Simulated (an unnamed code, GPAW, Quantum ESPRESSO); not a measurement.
# Monolayer H-WS2: surface electronic structure, part 2 of 7

Wanted: the bands by layer, the work function or ionisation potential, and valence spectra of monolayer H-WS2. Spin–orbit coupling is left out of the bands unless a step names it.

What experiments report for this system:
- Band energy, lower spin-split valence band at K against Fermi level: -1.71 eV (spin-resolved ARPES; single-orientation single layer on Au(111), about 45% coverage; 300 K; Energy relative to Fermi level, set by the Au(111) substrate contact; not intrinsic to the freestanding layer). “Spin structure of K valleys in single-layer WS2 on Au(111)”, 2018, arxiv:1807.11235.
- Band energy, valence band maximum at K against Fermi level: -1.7 eV (nano-ARPES; single layer reference; relative to Fermi level, so depends on doping and substrate; literature references cited alongside). “Unidirectional Rashba Spin Splitting in Single Layer WS2(1-x)Se2x alloy”, 2022, arxiv:2212.03248.
- Band energy, valence band maximum (upper band) at K against Fermi level: -1.28 eV (ARPES; singly-oriented epitaxial single layer on Au(111); 300 K; Relative to Fermi level set by Au(111) substrate; 390 meV energy resolution, Gaussian peak position.). “Larger than 80\,% Valley Polarization of Free Carriers in Singly-Oriented Single Layer WS2 on Au(111)”, 2019, arxiv:1907.10553.

unnamed code, Quantum ESPRESSO 7.5 and GPAW 26.7.0; DFT, PBEsol, plane-wave PAW, default files, scalar-relativistic (the session's first sound run).

So far, gap on the k-mesh (eV): step 3 (relaxation) 1.99.

### Step 4. Bands by layer

The main run: bands along the zone's path, the projected DOS and the planar potential.

Input file input.yaml:

```yaml
crystal:
  lattice:
    - [3.1241534143, 0.0, 0.0]
    - [-1.5620767071, 2.7055962221, 0.0]
    - [0.0, 0.0, 18.130357]
  atoms:
    - { symbol: S, position: [0.0, 0.0, 0.5863991974] }
    - { symbol: W, position: [0.6666666667, 0.3333333333, 0.499632805] }
    - { symbol: S, position: [0.0, 0.0, 0.4129311636] }
kpoints:
  mp_grid: { grid: [12, 12, 1] }
scf:
  occupations: { method: fermi_dirac, width: 0.02 }
  n_extra_bands: 8
hamiltonian:
  xc: pbesol
  pseudopotentials: { kind: paw }
output:
  forces: true
  write_potential: true
  volumetric_format: []
  efg: { contact_densities: true }
  dos:
    projected: true
    de: 0.05
    e_range: [-30, 12]
    method: { smearing: { sigma: 0.12, scheme: gaussian } }
  eigenstates:
    kpoints:
      - [0.33333333, 0.33333333, 0.0]
      - [0.31666667, 0.31666667, 0.0]
      - [0.3, 0.3, 0.0]
      - [0.28333333, 0.28333333, 0.0]
      - [0.26666667, 0.26666667, 0.0]
      - [0.25, 0.25, 0.0]
      # [... 40 more points ...]
      - [0.36666667, 0.26666667, 0.0]
      - [0.35, 0.3, 0.0]
    e_range: [-8.0, 6.0]
    unfold:
      supercell_matrix: [[1, 0, 0], [0, 1, 0], [0, 0, 1]]
      layers:
        axis: 3
        edges: [0.193046, 0.434994, 0.456317, 0.543683, 0.565006, 0.806954]
```

Command:

```bash
$ dft run input.yaml --threads 8 --pin off --max-ram 14336MiB --backend cpu --events-out ev --progress --plain --runs-dir out
```

Numbers of over 12 decimals in the logs are rounded to 6 here.

What it wrote:

```text
[...]
W: output.efg is read without spin–orbit coupling, which moves field gradients at and beside such atoms by some per cent and up to a factor of two; PAW files take it under magnetization.noncollinear and magnetization.spin_orbit
[...]
Crystal: 3 atoms, lattice volume = 153.250 Å³
Basis set: ecut = 420 eV, 2989 PW (Γ), exchange–correlation on 48×48×250 points (8 copies of the dense FFT grid, shifted against one another)
Bands: 21, of which v1, the nominal top of the filled ones, is band 13 counted from 1 (12 counted from 0)
Symmetry: 6 space group operations
[...]
k-points: 19 of 144 (time reversal used)
[...]
SCF iter   1: F=—  HF=-12029.061042 eV  |F-HF|=—  |Δ(HF+E_count)|=         —  Δρ=5.70e-3  dr2=1.17e-1  ethr=1.77e-3  ⟨swp⟩=9.4  Hψ=2840  notcnv=0
[...]
SCF iter   9: F=-12029.049797 eV  HF=-12029.049797 eV  |F-HF|=1.09e-8  |Δ(HF+E_count)|=   6.16e-8  Δρ=2.17e-6  dr2=1.83e-8  ethr=3.85e-10  ⟨swp⟩=20.1  Hψ=3734  notcnv=0
SCF 1 converged in 9 iterations: F = -12029.049797 eV  dr2 = 1.83e-8
[...]
NSCF: frozen V_eff on 48 k-points
SCF converged after 9 iterations
Free energy (F): -12029.049797 eV
[...]
Internal energy: -12029.049797 eV  (E = F + TS)
E sigma→0 (E₀):  -12029.049797 eV
Fermi energy:    1.067408 eV
[...]
--- Forces (eV/Å), atoms counted from 1 ---
  atom   1  S      0.00000000     0.00000000     0.03657952
  atom   2  W     -0.00000000    -0.00000000     0.02010016
  atom   3  S      0.00000000    -0.00000000    -0.05665009
  max |Σ_I F_I| component: 2.96e-5 eV/Å
--- PAW observables at the nuclei: V_zz in 10²¹ V/m², potentials from the cell's mean, atoms counted from 1 ---
  atom   1  S  V_zz =    -4.753136   η = 0.0000   by run symmetry: allowed
            electrostatic potential = -1625.923932 V   contact ρ = 19703.237149 e/Å³
  atom   2  W  V_zz =   -16.791834   η = 0.0000   by run symmetry: allowed
            electrostatic potential = -14793.629788 V   contact ρ = 8810863.933226 e/Å³
  atom   3  S  V_zz =    -4.773466   η = 0.0000   by run symmetry: allowed
            electrostatic potential = -1625.923777 V   contact ρ = 19703.222866 e/Å³
--- Band table (eV; the first three rows and the last of 19) ---
  k-point 0: bands = [... 9 lower, -2.1795, -1.4359, -1.4359, -0.1288, 3.1279, 3.1279, 3.2870, 3.2870, ... 4 higher]
  k-point 1: bands = [... 9 lower, -2.5453, -1.6308, -1.2880, -0.1693, 2.9557, 3.0137, 3.1736, 3.3551, ... 4 higher]
  k-point 2: bands = [... 9 lower, -2.2774, -2.0819, -1.3210, -0.3951, 2.4606, 2.9320, 3.0142, 3.8686, ... 4 higher]
  k-point 18: bands = [... 9 lower, -3.8262, -3.2750, -2.3719, 0.0838, 2.1178, 3.3375, 4.2837, 5.9626, ... 4 higher]
```

Elapsed: 3.4 s, on 8 threads of Arm Neoverse V2, shared host; peak memory 0.55 GiB; 21 s of CPU time.

This step gave:

* free energy: -12029.0498 eV
* zero of energy: valence-band maximum
* share of occupied states in no projected shell: 0.0132 of the occupied states in the window

A(k,E), total over k along the path and E. Zero: valence-band maximum.

Values in eV⁻¹, 12 rows by 16 columns, each cell a mean:
```
0.71 0.27 0.44 0.85 0.59 0.25 0.43 0.32 0.26 0.77 0.97 1.19 1.47 1.70 0.68 0.75
1.11 1.67 1.61 0.81 0.77 1.55 2.25 1.91 1.30 1.05 1.03 1.33 1.78 1.46 1.59 1.08
0.72 0.98 0.96 1.48 2.28 2.16 1.52 1.84 2.27 1.85 1.70 1.16 0.53 0.68 0.92 0.72
0.45 0.14 0.31 0.66 0.33 0.16 0.14 0.15 0.21 0.25 0.15 0.09 0.08 0.08 0.12 0.45
0.25 0.10 0.08 0.10 0.12 0.16 0.18 0.17 0.13 0.10 0.08 0.07 0.07 0.08 0.12 0.25
0.76 0.85 0.66 0.58 0.92 0.96 0.95 0.95 0.94 0.53 0.18 0.25 0.47 0.83 0.87 0.76
0.13 0.32 1.10 1.40 1.10 1.40 1.79 1.69 1.20 1.59 1.94 1.75 1.51 0.66 0.19 0.12
0.93 0.85 0.72 0.99 1.57 1.92 1.99 1.90 1.81 1.58 1.04 0.98 0.96 1.41 1.15 0.94
1.30 1.63 1.24 1.16 1.41 1.40 0.99 1.18 1.42 0.69 0.84 0.95 0.95 0.96 1.57 1.37
1.50 1.24 1.53 1.58 0.85 0.16 0.09 0.11 0.49 1.39 1.51 1.02 0.95 0.98 1.05 1.43
1.10 1.09 1.18 1.01 0.45 0.10 0.07 0.08 0.19 0.75 0.75 0.97 1.01 0.97 0.78 1.07
0.96 0.87 0.45 0.17 0.58 0.84 0.78 0.82 0.80 0.36 0.63 0.87 0.74 0.88 1.18 1.00
```
Columns: k along the path (Å⁻¹) from 0 to 3.17; rows upwards: E (eV) from -6.72 to 4.96.

A(k,E), top over k along the path and E. Zero: valence-band maximum.

Ten even steps from '_' (0.01 eV⁻¹) to '@' (1.36 eV⁻¹), each cell a mean:
```
__________..::..________..____________::::::::::::....______
....__________....______________..::..........::::--..__....
__........______..::..........::::__................::::..__
::::......::::::..--**@@@@@@##==::::..__......__________..::
______..____..::==++==::..::--====------::__________________
________....::::::..____________..::..______________________
____________________________________________________________
____________________________________________________________
____________________________________________________________
..________________..............________________________....
______..........::....______........__________........______
________..::------::::......::::....::::--======::__________
______::--::........::--------::::--++==::......::..________
::::--..__..::::::::..::--::..::--::..::::--------++==--::::
....____::..__..::::----::----::....::..__________..::......
----::--......::::::..______..::::____....::......::::====--
--==++==--::--::....____________..::..____________....::----
::--::::--==::..__________________::----::::::....::::::::::
....____::::..______________________..::--::........____....
--::::::....::..__________________....____..::----::::..::--
------::..______....__________......__....__________::====--
____________________..::::::....__________::::::::::::______
```
Columns: k along the path (Å⁻¹) from 0 to 3.17; rows upwards: E (eV) from -6.72 to 4.96.

A(k,E), middle over k along the path and E. Zero: valence-band maximum.

Ten even steps from '_' (0.03 eV⁻¹) to '@' (1.67 eV⁻¹), each cell a mean:
```
________..::::..____________________..::--------------______
====..________::::______________..::::....::----==++----====
..--**##==..____..::..........::::..::----::--++++**##**::..
------==##%%**==--==##@@@@@@%%++====--::==%%@@%%%%++--..::--
..::==--::..--++****==::..::==++++++**%%##==::....::==++::..
++==....::------::..____________::::::..______________..==++
__________________________________________________________..
____________________________________________________________
..________________________________________________________..
++==::____________..::::::::::..____________________..--++++
__..--==--::::----::..........::--::________....::----::..__
________..----::......::::::......::====++++====::__________
________........__..--==++==--::..::====::..____..__________
......____..::--==++::::::::::==**==..............::::......
..______....__..--==##@@@@@@##==..::::..____________..____..
__....::..__..::::--==::::::====::____..::::::::::....::..__
------::::::::::----__________::--::..________..........::--
..::::::--==----::______________..------::::::::::------::..
..______::::::..____________________..::::..........______..
......::..::--::__________________..::..____..........__....
::::::::::..__..--::..________::--::..::::__________..::::::
__________________..----------..__________............______
```
Columns: k along the path (Å⁻¹) from 0 to 3.17; rows upwards: E (eV) from -6.72 to 4.96.

Peaks of A(k,E) at the labelled points: for each region the eleven nearest the zero at most, each over 6 % of that point's highest, and the highest may be left out; weight and spread sum the levels within three half widths or 0.3 eV, so near peaks share levels. Peaks of the spectral function, the first 40 of 74 rows:

| point | weight on | E (eV) | A (1/eV) | weight near the peak | rms spread of levels (eV) |
| --- | --- | --- | --- | --- | --- |
| K | total | -6 | 2.368 | 1 | 0 |
| K | total | -5.54 | 2.414 | 1 | 0 |
| K | total | -4.66 | 2.333 | 1 | 0 |
| K | total | -3.92 | 2.404 | 1 | 0 |
| K | total | -3.36 | 2.378 | 1 | 0 |
| K | total | -2.46 | 2.234 | 1 | 0 |
| K | total | 0 | 2.162 | 1 | 0 |
| K | total | 2.04 | 2.181 | 1 | 0 |
| K | total | 3.26 | 2.218 | 1 | 0 |
| K | total | 4.2 | 2.214 | 1 | 0 |
| K | top | -6 | 0.584 | 0.24 | 0 |
| K | top | -5.54 | 0.733 | 0.311 | 0 |
| K | top | -4.66 | 0.644 | 0.275 | 0 |
| K | top | -3.92 | 0.65 | 0.262 | 0 |
| K | top | -3.36 | 0.902 | 0.393 | 0 |
| K | top | -2.46 | 0.669 | 0.299 | 0 |
| K | top | 0 | 0.247 | 0.112 | 0 |
| K | top | 2.04 | 0.098 | 0.039 | 0 |
| K | top | 3.26 | 0.574 | 0.266 | 0 |
| K | top | 4.2 | 0.315 | 0.139 | 0 |
| K | middle | -6 | 0.642 | 0.283 | 0 |
| K | middle | -5.54 | 0.373 | 0.136 | 0 |
| K | middle | -4.66 | 0.618 | 0.265 | 0 |
| K | middle | -3.92 | 0.904 | 0.404 | 0 |
| K | middle | -3.38 | 0.227 | 0.064 | 0 |
| K | middle | -2.46 | 0.6 | 0.27 | 0 |
| K | middle | 0 | 1.54 | 0.718 | 0 |
| K | middle | 2.04 | 1.661 | 0.771 | 0 |
| K | middle | 3.26 | 0.936 | 0.411 | 0 |
| K | middle | 4.2 | 1.367 | 0.624 | 0 |
| Γ | total | -6.58 | 2.138 | 1 | 0 |
| Γ | total | -2.82 | 4.455 | 2 | 0 |
| Γ | total | -2.26 | 2.588 | 1 | 0 |
| Γ | total | -1.52 | 4.422 | 2 | 0 |
| Γ | total | -0.22 | 2.225 | 1 | 0 |
| Γ | total | 3.12 | 6.669 | 4 | 0.08 |
| Γ | top | -6.58 | 0.482 | 0.226 | 0 |
| Γ | top | -2.82 | 0.547 | 0.23 | 0 |
| Γ | top | -2.26 | 0.738 | 0.315 | 0 |
| Γ | top | -1.52 | 0.874 | 0.392 | 0 |

The DOS has structure finer than the step of the table below, so its rows give means over 1 eV, whole bins alone (the curve runs from -16.7 to 6.16 eV). Peaks (eV: height): total -12.4: 4.30, -4.4: 4.85, -3.6: 4.28, 2.9: 4.76; S 3p -4.4: 2.74, -3.6: 2.85, -2.0: 3.04, -1.3: 2.02; W 5d -4.4: 1.37, -0.9: 1.56, 3.0: 2.91, 3.5: 2.27; S 3s -12.4: 3.37, -4.4: 0.431; W 6s -14.5: 0.218, -14.1: 0.230, -13.6: 0.215, 5.6: 0.366.

* holds the states left over by the projection beside any projected weight of its own. The DOS by E, zero at the valence-band maximum; means over each step; values in states/eV/cell:

| E (eV) | total | S 3p | W 5d | S 3s | W 6s | W 6p* |
| --- | --- | --- | --- | --- | --- | --- |
| -16 | 0 | 0 | 0 | 0 | 0 | 0 |
| -15 | 0.206 | 0.00723 | 0.00105 | 0.118 | 0.0798 | 6.3e-4 |
| -14 | 0.529 | 0.0305 | 0.0138 | 0.338 | 0.141 | 0.00479 |
| -13 | 2.26 | 0.0815 | 0.253 | 1.81 | 0.0933 | 0.0239 |
| -12 | 1.00 | 0.0170 | 0.188 | 0.785 | 0.00539 | 0.00551 |
| -11 | 0 | 0 | 0 | 0 | 0 | 0 |
| -10 | 0 | 0 | 0 | 0 | 0 | 0 |
| -9 | 0 | 0 | 0 | 0 | 0 | 0 |
| -8 | 0 | 0 | 0 | 0 | 0 | 0 |
| -7 | 0.222 | 0.137 | 0.0457 | 0.0128 | 0.0224 | 0.00411 |
| -6 | 2.07 | 1.20 | 0.639 | 0.0744 | 0.118 | 0.0375 |
| -5 | 1.62 | 1.01 | 0.421 | 0.101 | 0.0458 | 0.0330 |
| -4 | 2.61 | 1.60 | 0.747 | 0.148 | 0.0588 | 0.0538 |
| -3 | 2.03 | 1.22 | 0.728 | 0.0243 | 0.00859 | 0.0437 |
| -2 | 2.78 | 2.00 | 0.634 | 0.0826 | 0.00902 | 0.0597 |
| -1 | 2.16 | 1.07 | 0.978 | 0.0292 | 0.0224 | 0.0613 |
| 0 | 0.516 | 0.149 | 0.342 | 0.00626 | 0.00460 | 0.0137 |
| 1 | 0 | 0 | 0 | 0 | 0 | 0 |
| 2 | 1.09 | 0.399 | 0.598 | 0.0120 | 0.0205 | 0.0600 |
| 3 | 3.58 | 1.11 | 2.16 | 0.0756 | 0.0442 | 0.190 |
| 4 | 1.90 | 0.629 | 1.01 | 0.0688 | 0.0201 | 0.169 |
| 5 | 1.46 | 0.546 | 0.596 | 0.0693 | 0.0543 | 0.197 |

This run's widths, added to any smearing of the DOS itself: Gaussian 0.35 eV, Lorentzian 0.1 eV plus 0.08 an eV of depth. Table of intensity by binding energy, zero at the valence-band maximum; values in % of the maximum within 13 eV:

| binding energy (eV) | 21.2 eV | 40.8 eV | 400 eV | 1486.7 eV | 8047.8 eV |
| --- | --- | --- | --- | --- | --- |
| -1 | 2.00 | 2.00 | 1.97 | 2.21 | 2.11 |
| 0 | 24.0 | 24.1 | 15.1 | 23.9 | 24.2 |
| 1 | 88.1 | 86.9 | 67.3 | 88.7 | 86.0 |
| 2 | 78.9 | 73.4 | 98.4 | 83.5 | 69.2 |
| 3 | 62.6 | 60.1 | 61.0 | 64.1 | 57.8 |
| 4 | 57.9 | 55.7 | 64.6 | 63.2 | 57.5 |
| 5 | 42.7 | 41.0 | 49.5 | 47.2 | 43.0 |
| 6 | 49.4 | 47.7 | 52.8 | 53.5 | 50.7 |
| 7 | 9.89 | 9.79 | 12.3 | 11.8 | 11.4 |
| 8 | 2.63 | 3.04 | 4.14 | 4.18 | 4.25 |
| 9 | 1.33 | 2.11 | 3.41 | 3.56 | 3.85 |
| 10 | 0.828 | 2.37 | 4.50 | 4.82 | 5.48 |
| 11 | 0.572 | 4.52 | 9.42 | 10.3 | 12.0 |
| 12 | - | 17.6 | 37.2 | 41.2 | 48.0 |
| 13 | - | 23.6 | 56.9 | 61.1 | 72.5 |
| 14 | - | 8.22 | 23.4 | 24.4 | 30.9 |
| 15 | - | 3.33 | 9.98 | 10.4 | 13.7 |
| 16 | - | 1.46 | 3.88 | 4.07 | 5.18 |

Maxima picked by a test of local sharpness, so broad peaks and shoulders can be missing; peaks within 0.45 eV of a curve's cut are left out. Valence peaks, by row:

| photon energy (eV) | binding energy (eV) | height (% of the maximum within 13 eV) | main shell | its share (%) |
| --- | --- | --- | --- | --- |
| 21.2 | 5.716 | 56.69 | W 5d | 76.13 |
| 21.2 | 4.416 | 68.21 | W 5d | 74.05 |
| 21.2 | 3.516 | 80 | W 5d | 74.78 |
| 21.2 | 2.116 | 81.98 | W 5d | 68.82 |
| 21.2 | 0.8164 | 100 | W 5d | 89.29 |
| 40.8 | 12.62 | 28.68 | W 5d | 57.29 |
| 40.8 | 5.716 | 54.65 | W 5d | 81.7 |
| 40.8 | 4.416 | 66.19 | W 5d | 78.87 |
| 40.8 | 3.466 | 76.32 | W 5d | 81.28 |
| 40.8 | 2.116 | 76.69 | W 5d | 75.97 |
| 40.8 | 0.7664 | 100 | W 5d | 92.59 |
| 400 | 12.67 | 64.17 | S 3s | 86.82 |
| 400 | 5.716 | 59.1 | S 3p | 64.32 |
| 400 | 4.416 | 79.14 | S 3p | 62.75 |
| 400 | 3.516 | 84.12 | S 3p | 67.53 |
| 400 | 2.066 | 100 | S 3p | 73.35 |
| 400 | 0.9164 | 67.8 | W 5d | 49.02 |
| 1487 | 12.62 | 70.04 | S 3s | 76.08 |
| 1487 | 5.716 | 60.6 | W 5d | 69 |
| 1487 | 4.416 | 77.51 | W 5d | 63.07 |
| 1487 | 3.516 | 83.21 | W 5d | 69.54 |
| 1487 | 2.116 | 86.66 | W 5d | 62.96 |
| 1487 | 0.8164 | 100 | W 5d | 86.31 |
| 8048 | 12.67 | 82.21 | S 3s | 76.75 |
| 8048 | 5.716 | 56.65 | W 5d | 79.16 |
| 8048 | 4.416 | 72.49 | W 5d | 72.33 |
| 8048 | 3.516 | 73.6 | W 5d | 84.33 |
| 8048 | 2.116 | 72.78 | W 5d | 80.4 |
| 8048 | 0.7664 | 100 | W 5d | 92.99 |

From the valence-band maximum. Planar mean, electrostatic potential against z:

| z (Å) | planar mean, electrostatic potential (eV) |
| --- | --- |
| 0 | 5.71 |
| 1 | 5.71 |
| 2 | 5.71 |
| 3 | 5.71 |
| 4 | 5.71 |
| 5 | 5.69 |
| 6 | 5.23 |
| 7 | -4.17 |
| 8 | -7.36 |
| 9 | -18.1 |
| 10 | -6.87 |
| 11 | -5.93 |
| 12 | 5.01 |
| 13 | 5.68 |
| 14 | 5.71 |
| 15 | 5.71 |
| 16 | 5.71 |
| 17 | 5.71 |

(Continued in part 3 of 7.)

[Logs are printed without paths, hosts, clocks, repeated set-up lines and the standing remarks that a program may print on its own settings, such as how far it seeks lower states.]

[Hosts, paths, dates, database ids (printed as entryN), source tags and the programs' standing remarks are cut or masked in the printed files.]

[Maps of the electrostatic potential energy from the unnamed code leave out the sawtooth potential of an applied field or a dipole correction, so their vacuum need not be flat; work functions include it.]
